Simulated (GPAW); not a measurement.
**TiO2 (Rutile): what the settings do to the optical spectrum**

Settings are changed, step by step, from a base run on TiO2 (Rutile).

Calculated with GPAW 26.7.0; DFT, LDA, plane-wave PAW (GPAW data sets), scalar-relativistic, RPA, optical limit.

Most raw output is cut from this account.

### 1. Starting point

Symmetry: P4_2/mnm, No. 136, tetragonal system. The conventional cell has a = 4.592 Å, b = 4.592 Å, c = 2.957 Å, α = 90.00°, β = 90.00°, γ = 90.00°. Nearest to Ti lie 6 O at 1.95 to 1.98 Å. O has 3 Ti at 1.95 to 1.98 Å nearest. Farther neighbours and most contacts between anions are not listed.

As a file:

```cif
data_structure
_symmetry_space_group_name_H-M 'P 1'
_symmetry_Int_Tables_number 1
_cell_length_a 4.5922
_cell_length_b 4.5922
_cell_length_c 2.9574
_cell_angle_alpha 90.000
_cell_angle_beta 90.000
_cell_angle_gamma 90.000
_cell_volume 62.37
loop_
_atom_site_label
_atom_site_type_symbol
_atom_site_fract_x
_atom_site_fract_y
_atom_site_fract_z
_atom_site_occupancy
Ti1 Ti 0.50000 0.50000 0.50000 1
Ti2 Ti 0.00000 0.00000 0.00000 1
O3 O 0.80496 0.19504 0.50000 1
O4 O 0.69504 0.69504 0.00000 1
O5 O 0.19504 0.80496 0.50000 1
O6 O 0.30496 0.30496 0.00000 1
```

### 2. Bands for the response

The response needs many more empty bands than the density does.

This step: DFT, LDA, plane-wave PAW (GPAW data sets), scalar-relativistic, bands at fixed density (GPAW 26.7.0).

File nscf.py:

```python
from ase.dft.bandgap import bandgap
from gpaw import GPAW, FermiDirac

calc = GPAW('gs.gpw').fixed_density(kpts={'size': (7, 7, 10), 'gamma': True}, nbands=76, convergence={'bands': 70},
                                    occupations=FermiDirac(0.001), txt='nscf.txt')
print('gap (eV)', bandgap(calc, output=None)[0])
print('direct gap (eV)', bandgap(calc, direct=True, output=None)[0])
print('top band over the Fermi level (eV)', min(calc.get_eigenvalues(kpt=k)[69] for k in range(len(calc.get_ibz_k_points()))) - calc.get_fermi_level())
calc.write('full.gpw', mode='all')
```

Run with:

```console
> OMP_NUM_THREADS=1 python nscf.py
```

It took 6.2 min on 1 thread of Arm Neoverse V1, shared host; peak memory 0.39 GiB.

This step gave:

```
gap on the k-mesh      : 1.801 eV
direct gap on the mesh : 1.801 eV
```

### 3. Dielectric function, RPA

Transitions between filled and empty bands, summed over the zone, give the optical response, so mesh, band count and broadening shape it.

The induced potential is part of this response.

This step: DFT, LDA, plane-wave PAW (GPAW data sets), scalar-relativistic, RPA, optical limit (GPAW 26.7.0).

File df.py:

```python
from gpaw.response.df import DielectricFunction

df = DielectricFunction('full.gpw', frequencies={'type': 'nonlinear', 'domega0': 0.03, 'omega2': 8},
                        ecut=50,
                        eta=0.15,
                        nbands=70,
                        txt='df.txt')
for direction in ['x', 'z']:
    df.get_dielectric_function(xc='RPA', direction=direction, filename=f'df_{direction}.csv')
```

Run with:

```console
> OMP_NUM_THREADS=1 python df.py
```

It took 44 s on 1 thread; peak memory 0.29 GiB.

Read-outs, printed or worked out from the files:

| Property | Result |
| --- | --- |
| electronic dielectric constant ε∞, mean over x, y and z (by symmetry where fewer were run) | 7.267 |
| main peak of Im epsilon, first axis | 3.765 eV |

Values under the direct gap are tails of Lorentzian lines. Im ε against photon energy; read off at these points:

```
photon energy (eV)   E ∥ x   E ∥ z
             0.000       0       0
             0.250  0.0228  0.0291
             0.500  0.0470  0.0601
             0.750  0.0745  0.0954
             1.000   0.108   0.138
             1.250   0.151   0.194
             1.500   0.212   0.273
             1.750   0.309   0.398
             2.000   0.497   0.629
             2.250   0.889    1.22
             2.500    1.92    3.07
             2.750    4.91    6.59
             3.000    7.13    8.68
             3.250    7.15    8.53
             3.500    7.50    10.3
             3.750    7.75    10.5
             4.000    7.23    9.58
             4.250    7.17    8.44
             4.380    7.51    7.61
             4.500    7.35    6.88
             4.750    6.31    5.77
             5.000    5.23    4.84
             5.250    4.24    3.74
             5.500    3.70    3.92
             5.750    3.34    4.95
             6.000    3.14    4.48
             6.250    3.51    5.00
             6.500    3.77    5.03
             6.750    4.24    5.34
             7.000    4.89    6.62
             7.250    5.01    9.13
             7.500    5.67    11.4
             7.612    5.83    10.8
             7.750    5.77    9.28
             8.000    5.02    7.39
             8.250    4.65    6.76
             8.500    3.85    5.64
             8.750    3.07    4.65
             9.000    2.26    3.77
             9.250    1.90    3.22
             9.500    1.76    3.00
             9.750    1.79    2.06
            10.000    1.86    1.80
            10.250    1.64    1.50
            10.500    1.49    1.11
            10.750    1.40    1.01
            11.000    1.35   0.979
            11.250    1.29   0.753
            11.500    1.43   0.739
            11.750    1.32   0.664
            12.000    1.34   0.654
            12.250    1.24   0.796
            12.500    1.33   0.830
            12.750    1.74   0.854
            13.000    1.72   0.727
            13.250    1.26   0.693
            13.500    1.09   0.767
            13.750   0.964   0.845
```

The most distinct maxima of the Im ε (E ∥ x) lie at 3.76 and 7.61 eV, the highest at 3.76 eV. 

### 4. Scissors of 0.4 eV

A scissors shift moves all empty bands up rigidly, as a cheap stand-in for the quasiparticle correction.

Changes to df.py since step 3:

```diff
@@ -6,2 +6,3 @@
                         nbands=70,
+                        eshift=0.4,
                         txt='df.txt')
```

Run with:

```console
> OMP_NUM_THREADS=1 python df.py
```

The job ended after 44 s (1 thread; peak memory 0.29 GiB).

Numbers from this step:

* electronic dielectric constant ε∞, mean over x, y and z (by symmetry where fewer were run): 6.800
* main peak of Im epsilon, first axis: 4.164 eV

The runs together, line E ∥ x. Table of Im ε, E ∥ x by photon energy; read off at these points:

```
photon energy (eV)  base run  scissors of 0.4 eV
              0.00         0                   0
              0.50    0.0470              0.0341
              1.00     0.108              0.0755
              1.50     0.212               0.137
              2.00     0.497               0.255
              2.50      1.92               0.617
              3.00      7.13                2.72
              3.50      7.50                7.03
              3.76      7.76                7.36
              4.00      7.23                7.46
              4.16      6.92                7.78
              4.38      7.51                7.33
              4.50      7.35                6.91
              5.00      5.23                7.03
              5.50      3.70                4.87
              6.00      3.14                3.63
              6.50      3.77                3.27
              7.00      4.89                3.96
              7.50      5.67                5.00
              7.61      5.83                4.99
              8.00      5.02                5.83
              8.50      3.85                4.90
              9.00      2.26                3.60
              9.50      1.76                2.04
             10.00      1.86                1.72
             10.50      1.49                1.78
             11.00      1.35                1.44
             11.50      1.43                1.29
             12.00      1.34                1.42
             12.50      1.33                1.36
             13.00      1.72                1.54
             13.50      1.09                1.50
```

ε∞ goes from 7.27 to 6.80 and the main peak goes from 3.76 to 4.16 eV, at about the same cost with the bands' step included (this step alone took 44 s, against 44 s).

The most distinct maxima of the Im ε, E ∥ x (base run) lie at 3.76 and 7.61 eV, the highest at 3.76 eV. 

### 5. Scissors of 0.8 eV

The gap is opened by hand; the transitions move up and the static response falls.

Changes to df.py since step 4:

```diff
@@ -6,3 +6,3 @@
                         nbands=70,
-                        eshift=0.4,
+                        eshift=0.8,
                         txt='df.txt')
```

Run with:

```console
> OMP_NUM_THREADS=1 python df.py
```

Elapsed: 44 s, on 1 thread; peak memory 0.29 GiB.

Read-outs, printed or worked out from the files:

* electronic dielectric constant ε∞, mean over x, y and z (by symmetry where fewer were run): 6.408
* main peak of Im epsilon, first axis: 4.564 eV

The runs together, line E ∥ x. The Im ε, E ∥ x by photon energy; read off at these points:

```
photon energy (eV)  base run  scissors of 0.8 eV
             0.000         0                   0
             0.250    0.0228              0.0126
             0.500    0.0470              0.0257
             0.750    0.0745              0.0398
             1.000     0.108              0.0556
             1.250     0.151              0.0740
             1.500     0.212              0.0963
             1.750     0.309               0.125
             2.000     0.497               0.163
             2.250     0.889               0.217
             2.500      1.92               0.302
             2.750      4.91               0.465
             3.000      7.13               0.790
             3.250      7.15                1.65
             3.500      7.50                4.05
             3.750      7.75                7.23
             4.000      7.23                7.15
             4.250      7.17                7.52
             4.380      7.51                7.45
             4.500      7.35                7.70
             4.562      7.16                7.79
             4.750      6.31                7.46
             5.000      5.23                7.04
             5.250      4.24                7.48
             5.500      3.70                6.60
             5.750      3.34                5.41
             6.000      3.14                4.45
             6.250      3.51                3.76
             6.500      3.77                3.47
             6.750      4.24                3.13
             7.000      4.89                3.44
             7.250      5.01                3.75
             7.500      5.67                4.17
             7.612      5.83                4.34
             7.750      5.77                4.76
             8.000      5.02                4.99
             8.250      4.65                5.49
             8.392      4.11                5.83
             8.500      3.85                5.80
             8.750      3.07                5.18
             9.000      2.26                4.78
             9.250      1.90                3.97
             9.500      1.76                3.27
             9.750      1.79                2.38
            10.000      1.86                1.92
            10.250      1.64                1.79
            10.500      1.49                1.75
            10.750      1.40                1.89
            11.000      1.35                1.69
            11.250      1.29                1.53
            11.500      1.43                1.41
            11.750      1.32                1.41
            12.000      1.34                1.30
            12.250      1.24                1.41
            12.500      1.33                1.37
            12.750      1.74                1.33
            13.000      1.72                1.30
            13.250      1.26                1.26
            13.500      1.09                1.69
            13.750     0.964                1.78
```

ε∞ goes from 7.27 to 6.41 and the main peak goes from 3.76 to 4.56 eV, at about the same cost with the bands' step included (this step alone took 44 s, against 44 s).

The most distinct maxima of the Im ε, E ∥ x (base run) lie at 3.76 and 7.61 eV, the highest at 3.76 eV. 

### 6. Scissors of 1.2 eV

Changes to df.py since step 5:

```diff
@@ -6,3 +6,3 @@
                         nbands=70,
-                        eshift=0.8,
+                        eshift=1.2,
                         txt='df.txt')
```

Run with:

```console
> OMP_NUM_THREADS=1 python df.py
```

Elapsed: 44 s, on 1 thread; peak memory 0.29 GiB.

This step gave:

```
electronic dielectric constant ε∞, mean over x, y and z (by symmetry where fewer were run) : 6.074
main peak of Im epsilon, first axis                                                        : 4.965 eV
```

The runs together, line E ∥ x. The Im ε, E ∥ x by photon energy; read off at these points:

```
photon energy (eV)  base run  scissors of 1.2 eV
              0.00         0                   0
              0.50    0.0470              0.0199
              1.00     0.108              0.0425
              1.50     0.212              0.0714
              2.00     0.497               0.114
              2.50      1.92               0.187
              3.00      7.13               0.358
              3.50      7.50                1.05
              3.76      7.76                2.37
              4.00      7.23                5.83
              4.38      7.51                7.14
              4.50      7.35                7.24
              5.00      5.23                7.76
              5.50      3.70                7.36
              6.00      3.14                6.04
              6.50      3.77                4.08
              7.00      4.89                3.26
              7.50      5.67                3.60
              7.61      5.83                3.73
              8.00      5.02                4.33
              8.50      3.85                5.05
              8.83      2.75                5.83
              9.00      2.26                5.69
              9.50      1.76                4.47
             10.00      1.86                2.89
             10.50      1.49                1.89
             11.00      1.35                1.86
             11.50      1.43                1.62
             12.00      1.34                1.44
             12.50      1.33                1.31
             13.00      1.72                1.33
             13.50      1.09                1.22
```

ε∞ goes from 7.27 to 6.07 and the main peak goes from 3.76 to 4.96 eV, at about the same cost with the bands' step included (this step alone took 44 s, against 44 s).

### 7. Scissors of 1.6 eV

Changes to df.py since step 6:

```diff
@@ -6,3 +6,3 @@
                         nbands=70,
-                        eshift=1.2,
+                        eshift=1.6,
                         txt='df.txt')
```

Run with:

```console
> OMP_NUM_THREADS=1 python df.py
```

Run time: 44 s. Hardware: 1 thread; peak memory 0.29 GiB.

Read-outs, printed or worked out from the files:

| Item | Value |
| --- | --- |
| electronic dielectric constant ε∞, mean over x, y and z (by symmetry where fewer were run) | 5.785 |
| main peak of Im epsilon, first axis | 5.365 eV |

The runs together, line E ∥ x. The Im ε, E ∥ x by photon energy; read off at these points:

```
photon energy (eV)  base run  scissors of 1.6 eV
              0.00         0                   0
              0.50    0.0470              0.0158
              1.00     0.108              0.0334
              1.50     0.212              0.0550
              2.00     0.497              0.0845
              2.50      1.92               0.130
              3.00      7.13               0.214
              3.50      7.50               0.431
              3.76      7.76               0.722
              4.00      7.23                1.42
              4.38      7.51                5.48
              4.50      7.35                7.11
              5.00      5.23                7.46
              5.37      3.89                7.80
              5.50      3.70                7.60
              6.00      3.14                7.53
              6.50      3.77                5.58
              7.00      4.89                3.85
              7.50      5.67                3.15
              7.61      5.83                3.16
              8.00      5.02                3.72
              8.50      3.85                4.60
              9.00      2.26                5.31
              9.22      1.90                5.83
              9.50      1.76                5.38
             10.00      1.86                4.10
             10.50      1.49                2.53
             11.00      1.35                1.83
             11.50      1.43                1.91
             12.00      1.34                1.56
             12.50      1.33                1.46
             13.00      1.72                1.38
             13.50      1.09                1.33
```

ε∞ goes from 7.27 to 5.79 and the main peak goes from 3.76 to 5.37 eV, at about the same cost with the bands' step included (this step alone took 44 s, against 44 s).

The most distinct maxima of the Im ε, E ∥ x (base run) lie at 3.76 and 7.61 eV, the highest at 3.76 eV. 

### 8. Scissors of 2 eV

Changes to df.py since step 7:

```diff
@@ -6,3 +6,3 @@
                         nbands=70,
-                        eshift=1.6,
+                        eshift=2.0,
                         txt='df.txt')
```

Run with:

```console
> OMP_NUM_THREADS=1 python df.py
```

It took 45 s on 1 thread; peak memory 0.29 GiB.

This step gave:

| Quantity | Value |
| --- | --- |
| electronic dielectric constant ε∞, mean over x, y and z (by symmetry where fewer were run) | 5.532 |
| main peak of Im epsilon, first axis | 5.766 eV |

The runs together, line E ∥ x. Table of Im ε, E ∥ x by photon energy; read off at these points:

```
photon energy (eV)  base run  scissors of 2 eV
              0.00         0                 0
              0.50    0.0470            0.0129
              1.00     0.108            0.0269
              1.50     0.212            0.0436
              2.00     0.497            0.0652
              2.50      1.92            0.0963
              3.00      7.13             0.146
              3.50      7.50             0.243
              3.76      7.76             0.343
              4.00      7.23             0.524
              4.38      7.51              1.34
              4.50      7.35              1.95
              5.00      5.23              7.17
              5.50      3.70              7.54
              5.77      3.30              7.80
              6.00      3.14              7.26
              6.50      3.77              7.38
              7.00      4.89              5.26
              7.50      5.67              3.71
              7.61      5.83              3.63
              8.00      5.02              3.16
              8.50      3.85              3.79
              9.00      2.26              4.89
              9.50      1.76              5.66
              9.62      1.71              5.83
             10.00      1.86              5.04
             10.50      1.49              3.86
             11.00      1.35              2.27
             11.50      1.43              1.77
             12.00      1.34              1.87
             12.50      1.33              1.50
             13.00      1.72              1.36
             13.50      1.09              1.45
```

ε∞ goes from 7.27 to 5.53 and the main peak goes from 3.76 to 5.77 eV, at about the same cost with the bands' step included (this step alone took 45 s, against 44 s).

### 9. The ladder

Times include the step that made the bands; memory is that of the last step alone.

Times are for 1 thread of Arm Neoverse V1, shared host. The runs compared:

```
no.                       run  electronic dielectric constant ε∞, mean over x, y and z (by symmetry where fewer were run)  main peak of Im epsilon, first axis (eV)     time  memory (GiB)
  1  dielectric function, RPA                                                                                       7.267                                     3.765    7 min          0.29
  2        scissors of 0.4 eV                                                                                       6.800                                     4.164    7 min          0.29
  3        scissors of 0.8 eV                                                                                       6.408                                     4.564  6.9 min          0.29
  4        scissors of 1.2 eV                                                                                       6.074                                     4.965  6.9 min          0.29
  5        scissors of 1.6 eV                                                                                       5.785                                     5.365  6.9 min          0.29
  6          scissors of 2 eV                                                                                       5.532                                     5.766    7 min          0.29
```

### 10. Summary of results

```json
{"electronic dielectric constant ε∞, mean over x, y and z (by symmetry where fewer were run) (RPA)": "7.27", "main peak of Im epsilon, first axis": "3.76 eV"}
```

ε∞ moves most in “scissors of 2 eV” (-24 %), “scissors of 1.6 eV” (-20 %) and “scissors of 1.2 eV” (-16 %). On the mesh the gap is 1.80 eV and the least direct gap 1.80 eV. Across the runs of step 9 the electronic dielectric constant ε∞, mean over x, y and z (by symmetry where fewer were run) runs from 5.53 (scissors of 2 eV) to 7.27 (dielectric function, RPA). Excitons and phonon-assisted transitions are missing; LDA gaps are as a rule too small, which pulls the onset down and ε∞ up. The sum runs over mesh points, so small or evenly spaced maxima can still be ripples of the mesh. In this version of GPAW the matrix elements of the optical limit are incomplete, which can lower ε − 1 by up to a tenth where first-row anions or d states rule, and shift it by more in d metals.

[Machine, clock and banner lines and Python warnings are left out of the logs.]

[Logs are printed without paths, hosts, clocks, repeated set-up lines and the standing remarks that a program may print on its own settings, such as how far it seeks lower states.]

[Hosts, paths, dates, database ids (printed as entryN), source tags and the programs' standing remarks are cut or masked in the printed files.]
